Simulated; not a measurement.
**Si_i (6-fold void) in SiC (P6_3mc), charge +1**

How does the lattice of SiC (P6_3mc) respond to Si_i (6-fold void) at charge +1, and which states lie at the filling edge? The model is a cell of 108 host atoms with 1 Si put in.

Program: an electronic-structure code. Level of theory: plane-wave PAW DFT, r2SCAN and PBEsol; relaxation and single points of a defect supercell at fixed charge in a uniform background. Results are calculated unless marked as measured.

This is a report of a sequence of runs, with most program output left out.

## (1) Starting point

The cell holds 109 atoms: 55 Si and 54 C. Cell: a = 9.236 Å, b = 9.236 Å, c = 15.108 Å, α = 90.0°, β = 90.0°, γ = 120.0°. It derives from SiC (space group P6_3mc). Nearest the centre at fractional (0.111, 0.222, 0.437): Si109 at 0.00 Å, Si5 at 2.01 Å, Si53 at 2.01 Å, Si17 at 2.01 Å, C8 at 2.01 Å, C56 at 2.01 Å, C20 at 2.01 Å, Si74 at 2.37 Å. The cell carries charge +1.

Screening for the image-charge correction: ε∞ = (7.09, 7.09, 7.35), ε0 = (10.43, 10.43, 10.95), computed on the host (DFPT, PBEsol, on the r2SCAN cell), and a cell off the functional's own equilibrium shifts the ionic part.

The cell's shortest repeat is 9.2 Å.

The run is spin-polarised, with the moment locked to 1 μB.

## (2) Relaxation, r2SCAN

Each atom starts 0.05 Å or so off its site in a random direction: a symmetric start keeps its symmetry, and would miss off-centre moves and Jahn–Teller distortions. Forces are taken at one point at (¼, ¼, ¼). The cell holds 1 electron fewer than the neutral one, with a uniform background that keeps it neutral on the whole. The electron count is odd, so at least one spin is unpaired; this run locks the moment at 1 μB.

qp1_M1.relax/input.yaml reads:

```yaml
crystal:
  lattice:
    - [3.07866498, 0.0, 0.0]
    - [-1.53933249, 2.66620208, 0.0]
    - [0.0, 0.0, 15.1078644]
  atoms:
    - { symbol: Si, position: [0.33333333, 0.66666667, 0.8329854] }
    - { symbol: Si, position: [0.66666667, 0.33333333, 0.3329854] }
    - { symbol: Si, position: [0.66666667, 0.33333333, 0.66650102] }
    - { symbol: Si, position: [0.33333333, 0.66666667, 0.16650102] }
    - { symbol: Si, position: [0.0, 0.0, 0.49972248] }
    - { symbol: Si, position: [0.0, 0.0, 0.99972248] }
    - { symbol: C, position: [0.0, 0.0, 0.87436694] }
    - { symbol: C, position: [0.0, 0.0, 0.37436694] }
    - { symbol: C, position: [0.33333333, 0.66666667, 0.70799668] }
    - { symbol: C, position: [0.66666667, 0.33333333, 0.20799668] }
    - { symbol: C, position: [0.66666667, 0.33333333, 0.54152848] }
    - { symbol: C, position: [0.33333333, 0.66666667, 0.04152848] }
  supercell: [3, 3, 1]
  defects:
    - { interstitial: { symbol: Si, position: [0.111111, 0.222222, 0.437048] } }
total_charge: 1
basis:
  ecutwfc: 500
  xc_grid: 2
hamiltonian:
  xc: r2scan
  pseudopotentials: { kind: paw, paw: { folder: soft_1 } }
kpoints:
  mp_grid: { grid: [1, 1, 1], shift: [0.25, 0.25, 0.25] }
magnetization:
  spin_polarized: true
  initial_magnetization: 1
  spin_locking: { lock_magnetization: hard }
scf:
  occupations: { method: fixed }
  max_iter: 80
output:
  forces: true
  charged_corrections:
    epsilon: [7.09, 7.09, 7.35]
    static_epsilon: [10.43, 10.43, 10.95]
relax:
  f_tol: 0.02
  max_steps: 80
  random_displacement: { amplitude: 0.05, seed: 5208 }
checkpoint:
  write: "../qp1_M1.relax.run"
  compress: false
  write_wavefunctions: true
  write_every: 100000
```

Launch:

```
dft run input.yaml --threads 4 --pin off --max-ram 15073MiB --backend cpu --events-out ev --progress --plain --runs-dir out
```

The job ended after 7.9 min (4 threads of Arm Neoverse V2, shared host; peak memory 5.3 GiB).

Step by step:

```
step  energy less that of the first step (eV)  largest force component (eV/Å)
   1                                   0.0000                          7.5541
   2                                  -5.3095                          3.2021
   3                                  -7.0328                          0.6766
   4                                  -7.1808                          1.0951
   5                                  -7.2543                          0.5570
   6                                  -7.2669                          0.1490
   7                                  -7.2719                          0.0370
   8                                  -7.2720                          0.0128
```

The atoms that moved most (Å, from the sites as typed, ahead of the random displacement, the mean shift of all atoms taken out):

```
 atom      dx      dy      dz  length
Si109  -0.013   0.005  -0.387   0.387
 Si74  -0.162  -0.073  -0.136   0.224
 Si14  -0.021   0.174  -0.137   0.222
  Si2   0.135  -0.085  -0.147   0.217
 Si17  -0.016   0.006   0.139   0.140
  Si5  -0.016  -0.007   0.132   0.133
 Si53  -0.003   0.014   0.131   0.132
  C83  -0.055  -0.027   0.077   0.098
```

The largest force component ends at 0.0128 eV/Å, within the tolerance of 0.02 eV/Å. The energy fell by 7.27 eV, counted from the randomly displaced start.

Neighbours of Si109 at the end:

| atom | distance (Å) |
| --- | --- |
| C56 | 1.861 |
| C8 | 1.864 |
| C20 | 1.866 |
| Si17 | 2.311 |
| Si5 | 2.313 |
| Si53 | 2.313 |
| Si74 | 2.352 |
| Si14 | 2.353 |
| Si2 | 2.361 |

## (3) Single point on the relaxed structure

The relaxed structure is kept and the sampling changed to a 2×2×2 shifted mesh. This run also reports how far each state near the gap is spread, and the spin density at the nuclei.

The sampling is now a 2×2×2 shifted mesh.

qp1_M1.point/input.yaml reads:

```yaml
crystal:
  checkpoint: "../qp1_M1.relax.run"
  host: checkpoint
total_charge: 1
basis:
  ecutwfc: 500
  xc_grid: 2
hamiltonian:
  xc: r2scan
  pseudopotentials: { kind: paw, paw: { folder: soft_1 } }
kpoints:
  mp_grid: { grid: [2, 2, 2], shift: [0.5, 0.5, 0.5] }
magnetization:
  spin_polarized: true
  initial_magnetization: 1
  spin_locking: { lock_magnetization: hard }
scf:
  occupations: { method: fermi_dirac, width: 0.01 }
  max_iter: 80
output:
  forces: true
  eigenvalues: true
  charged_corrections:
    epsilon: [7.09, 7.09, 7.35]
    static_epsilon: [10.43, 10.43, 10.95]
    defect_position: [0.111111, 0.222222, 0.437048]
  eigenstates: { localisation: true }
  populations: true
  efg: {}
checkpoint:
  read: "../qp1_M1.relax.run"
  write: "../qp1_M1.point.run"
  compress: false
  write_wavefunctions: false
  write_every: 100000
```

It took 7.8 min on 4 threads; peak memory 9.2 GiB; 31 min of CPU time.

Under r2SCAN at a 2×2×2 shifted mesh the largest force component on this structure is 0.32 eV/Å, so it isn't at rest in these settings.

From eigenstates.tsv, first k-point; energies on the run's zero. The participation number counts the atoms that a state is spread over, of 109; bands count from 0.

| spin | band | energy (eV) | occupation | participation | largest share on | share |
| --- | --- | --- | --- | --- | --- | --- |
| down | 211 | 8.869 | 1.00 | 58.8 | C55 | 0.04 |
| down | 212 | 9.059 | 1.00 | 70.1 | C19 | 0.03 |
| down | 213 | 9.094 | 1.00 | 68.1 | C33 | 0.03 |
| down | 214 | 9.208 | 1.00 | 65.5 | C103 | 0.03 |
| down | 215 | 9.319 | 1.00 | 65.8 | C79 | 0.03 |
| down | 216 | 10.738 | 1.00 | 13.4 | Si109 | 0.23 |
| down | 217 | 12.193 | 0.00 | 66.6 | Si2 | 0.04 |
| down | 218 | 12.344 | 0.00 | 63.7 | Si14 | 0.03 |
| down | 219 | 12.556 | 0.00 | 70.1 | Si5 | 0.03 |
| down | 220 | 12.729 | 0.00 | 83.9 | Si17 | 0.03 |
| down | 221 | 12.996 | 0.00 | 91.0 | Si14 | 0.03 |
| up | 212 | 9.053 | 1.00 | 70.3 | C19 | 0.03 |
| up | 213 | 9.089 | 1.00 | 67.9 | C33 | 0.03 |
| up | 214 | 9.202 | 1.00 | 65.5 | C103 | 0.03 |
| up | 215 | 9.314 | 1.00 | 65.4 | C79 | 0.03 |
| up | 216 | 10.723 | 1.00 | 13.4 | Si109 | 0.23 |
| up | 217 | 12.061 | 1.00 | 59.0 | Si2 | 0.04 |
| up | 218 | 12.276 | 0.00 | 60.6 | Si14 | 0.03 |
| up | 219 | 12.534 | 0.00 | 64.6 | Si5 | 0.03 |
| up | 220 | 12.689 | 0.00 | 88.7 | Si2 | 0.02 |
| up | 221 | 12.936 | 0.00 | 90.6 | Si14 | 0.03 |
| up | 222 | 13.314 | 0.00 | 82.4 | Si2 | 0.03 |

Valence electrons by atom (Löwdin), nearest atoms first, with the excess over far atoms of the same element, which can also hold differences between inequivalent host sites (the log counts sites from 0):

| atom | distance from the centre (Å) | electrons | excess |
| --- | --- | --- | --- |
| Si109 | 0.38 | 3.264 | 0.330 |
| C56 | 2.01 | 4.922 | -0.055 |
| C8 | 2.01 | 4.921 | -0.055 |
| C20 | 2.03 | 4.916 | -0.060 |
| Si53 | 2.09 | 2.959 | 0.025 |
| Si5 | 2.09 | 2.959 | 0.025 |
| Si17 | 2.10 | 2.958 | 0.024 |
| C11 | 2.46 | 4.951 | -0.026 |

The atoms' spheres hold 0.20 of the 1 μB, none over 0.01 μB.

Contact couplings A = (2/3) μ0 ge μB gN μN ρs / (2S h), for each element's most abundant magnetic isotope:

| atom | isotope | distance from the centre (Å) | contact spin density (e/Å³) | A (MHz) |
| --- | --- | --- | --- | --- |
| C56 | 13C | 2.01 | 0.313 | 52.2 |
| C8 | 13C | 2.01 | 0.305 | 50.8 |
| Si109 | 29Si | 0.38 | 0.220 | -29.0 |
| C20 | 13C | 2.03 | 0.165 | 27.4 |
| C82 | 13C | 3.94 | 0.159 | 26.5 |
| C70 | 13C | 5.83 | 0.154 | 25.7 |
| C22 | 13C | 3.94 | 0.152 | 25.4 |
| Si98 | 29Si | 3.94 | 0.193 | -25.4 |
| Si50 | 29Si | 3.93 | 0.190 | -25.0 |
| C46 | 13C | 5.84 | 0.149 | 24.8 |

## (4) Single point, PBEsol

PBEsol on the same structure is run to see how far the result rests on the functional, though not on the errors that semilocal functionals share. This run also reports how far each state near the gap is spread, and the spin density at the nuclei.

qp1_M1.pbesol/input.yaml, as its differences from qp1_M1.point/input.yaml of step 3:

```diff
@@ -5,7 +5,7 @@
 basis:
-  ecutwfc: 500
+  ecutwfc: 420
   xc_grid: 2
 hamiltonian:
-  xc: r2scan
-  pseudopotentials: { kind: paw, paw: { folder: soft_1 } }
+  xc: pbesol
+  pseudopotentials: { kind: paw, paw: { folder: soft_1 }, xc_functional: pbe }
 kpoints:
@@ -30,4 +30,3 @@
 checkpoint:
-  read: "../qp1_M1.relax.run"
-  write: "../qp1_M1.point.run"
+  write: "../qp1_M1.pbesol.run"
   compress: false
```

Wall time 4.6 min (4 threads); peak memory 6.9 GiB; 18 min of CPU time.

Under PBEsol at a 2×2×2 shifted mesh the largest force component on this structure is 0.31 eV/Å, so it isn't at rest in these settings.

The atoms' spheres hold 0.20 of the 1 μB, none over 0.01 μB.

Isotropic hyperfine couplings from the contact spin densities (Fermi contact term with core polarisation, no dipolar part), the largest:

```
atom  isotope  distance from the centre (Å)  contact spin density (e/Å³)  A (MHz)
 C56      13C                          2.01                        0.264     44.0
  C8      13C                          2.01                        0.258     43.0
 C82      13C                          3.94                        0.160     26.6
 C22      13C                          3.94                        0.155     25.8
 C20      13C                          2.03                        0.154     25.7
```

From the caveats of place-levels on the r2SCAN run of this state at a 2×2×2 shifted mesh, each cut to its opening words:

- charge +1 (1 μB): how wide its charge is, is not read beside other atoms or cores, and a band state would take no correction
- charge +1 (1 μB): its alignment with the host at atomic sites is doubtful: the mean over the far sites moves by -0.0972 eV from their farther parts to their nearer, more than [...]
- charge +1 (1 μB): the host's ions (past the first shell or, of a walk that freed a part, those that it held) aren't shown at rest: they stand up to 0.064 Å off their sites, 3.95 [...]
- charge +1 (1 μB): its sublattices stand up to 0.0467 Å off the host's, which by the two runs' forces adds about +0.03 eV to its energy against the host's, and moves the band [...]
- charge +1 (1 μB): its moments are held at its close (magnetization.spin_locking), by a field of 0.042 eV a Bohr magneton, and its energy and levels are of the state that this [...]
- charge +1 (1 μB): flagged: stability check not made

## (5) What came out

```yaml
charge: +1
total_moment: 1.00 μB, locked in the input
energy_gained_in_the_first_finished_relaxation_of_this_state_as_set_up: 7.27 eV, from the start as set up
largest_displacement_from_the_places_given_at_the_start_r2scan: 0.39 Å
neighbours_of_si109_r2scan: C 1.86, C 1.86, C 1.87, Si 2.31, Si 2.31, Si 2.31, Si 2.35, Si 2.35, Si 2.36 Å
states_at_the_filling_edge_r2scan_2x2x2_shifted_mesh: highest filled above lowest empty
states_at_the_filling_edge_pbesol_2x2x2_shifted_mesh: highest filled above lowest empty
```

In words: At charge +1 the cell relaxes by 7.27 eV from its start (a figure that depends in part on that start) in its first finished relaxation; after the last one (r2SCAN) atoms stand up to 0.39 Å from the places given at the start. place-levels (r2SCAN) holds charge +1 at 1 μB, and puts (+2/+1) at 2.00 eV and (+1/0) at 2.32 eV above the valence top, with a gap of 2.37 eV. The energy fell by 7.272 eV from the randomly displaced start; against the sites as typed, Si109 ends farthest off, by 0.39 Å, once the mean shift is taken out. Under r2SCAN at a 2×2×2 shifted mesh the largest force component on this structure is 0.32 eV/Å, so it isn't at rest in these settings. Against a neutral run at the same places, place-levels reads the difference in charge as wide (3.17 Å where it is widest against the cell, wide from 1.39 Å); the carrier so read can be that of either run. Under r2SCAN at a 2×2×2 shifted mesh, the highest filled level lies above the lowest empty one, over k-points or spin channels, under a smearing of 0.01 eV. Under r2SCAN the spin or a carrier reads as spread out; as far as it is, those hyperfine couplings shrink as the cell grows and aren't those of a centre alone. Under PBEsol at a 2×2×2 shifted mesh, the highest filled level lies above the lowest empty one, over k-points or spin channels, under a smearing of 0.01 eV. Under PBEsol the spin or a carrier reads as spread out; as far as it is, those hyperfine couplings shrink as the cell grows and aren't those of a centre alone. Limits (r2SCAN results): r2SCAN makes the gap too small and tends to spread out bound carriers; force components of up to 0.32 eV/Å remain in a run at the final settings.

[Logs are printed without paths, hosts, clocks, repeated set-up lines and the standing remarks that a program may print on its own settings, such as how far it seeks lower states.]

[Hosts, paths, dates, database ids (printed as entryN), source tags and the programs' standing remarks are cut or masked in the printed files.]

[A defect's name tells the site on which it was built; relaxed atoms can leave that site.]

[For some hosts the program warned that the k-mesh of the response run may be too coarse for force constants and the static dielectric constant; such warnings are not shown here.]
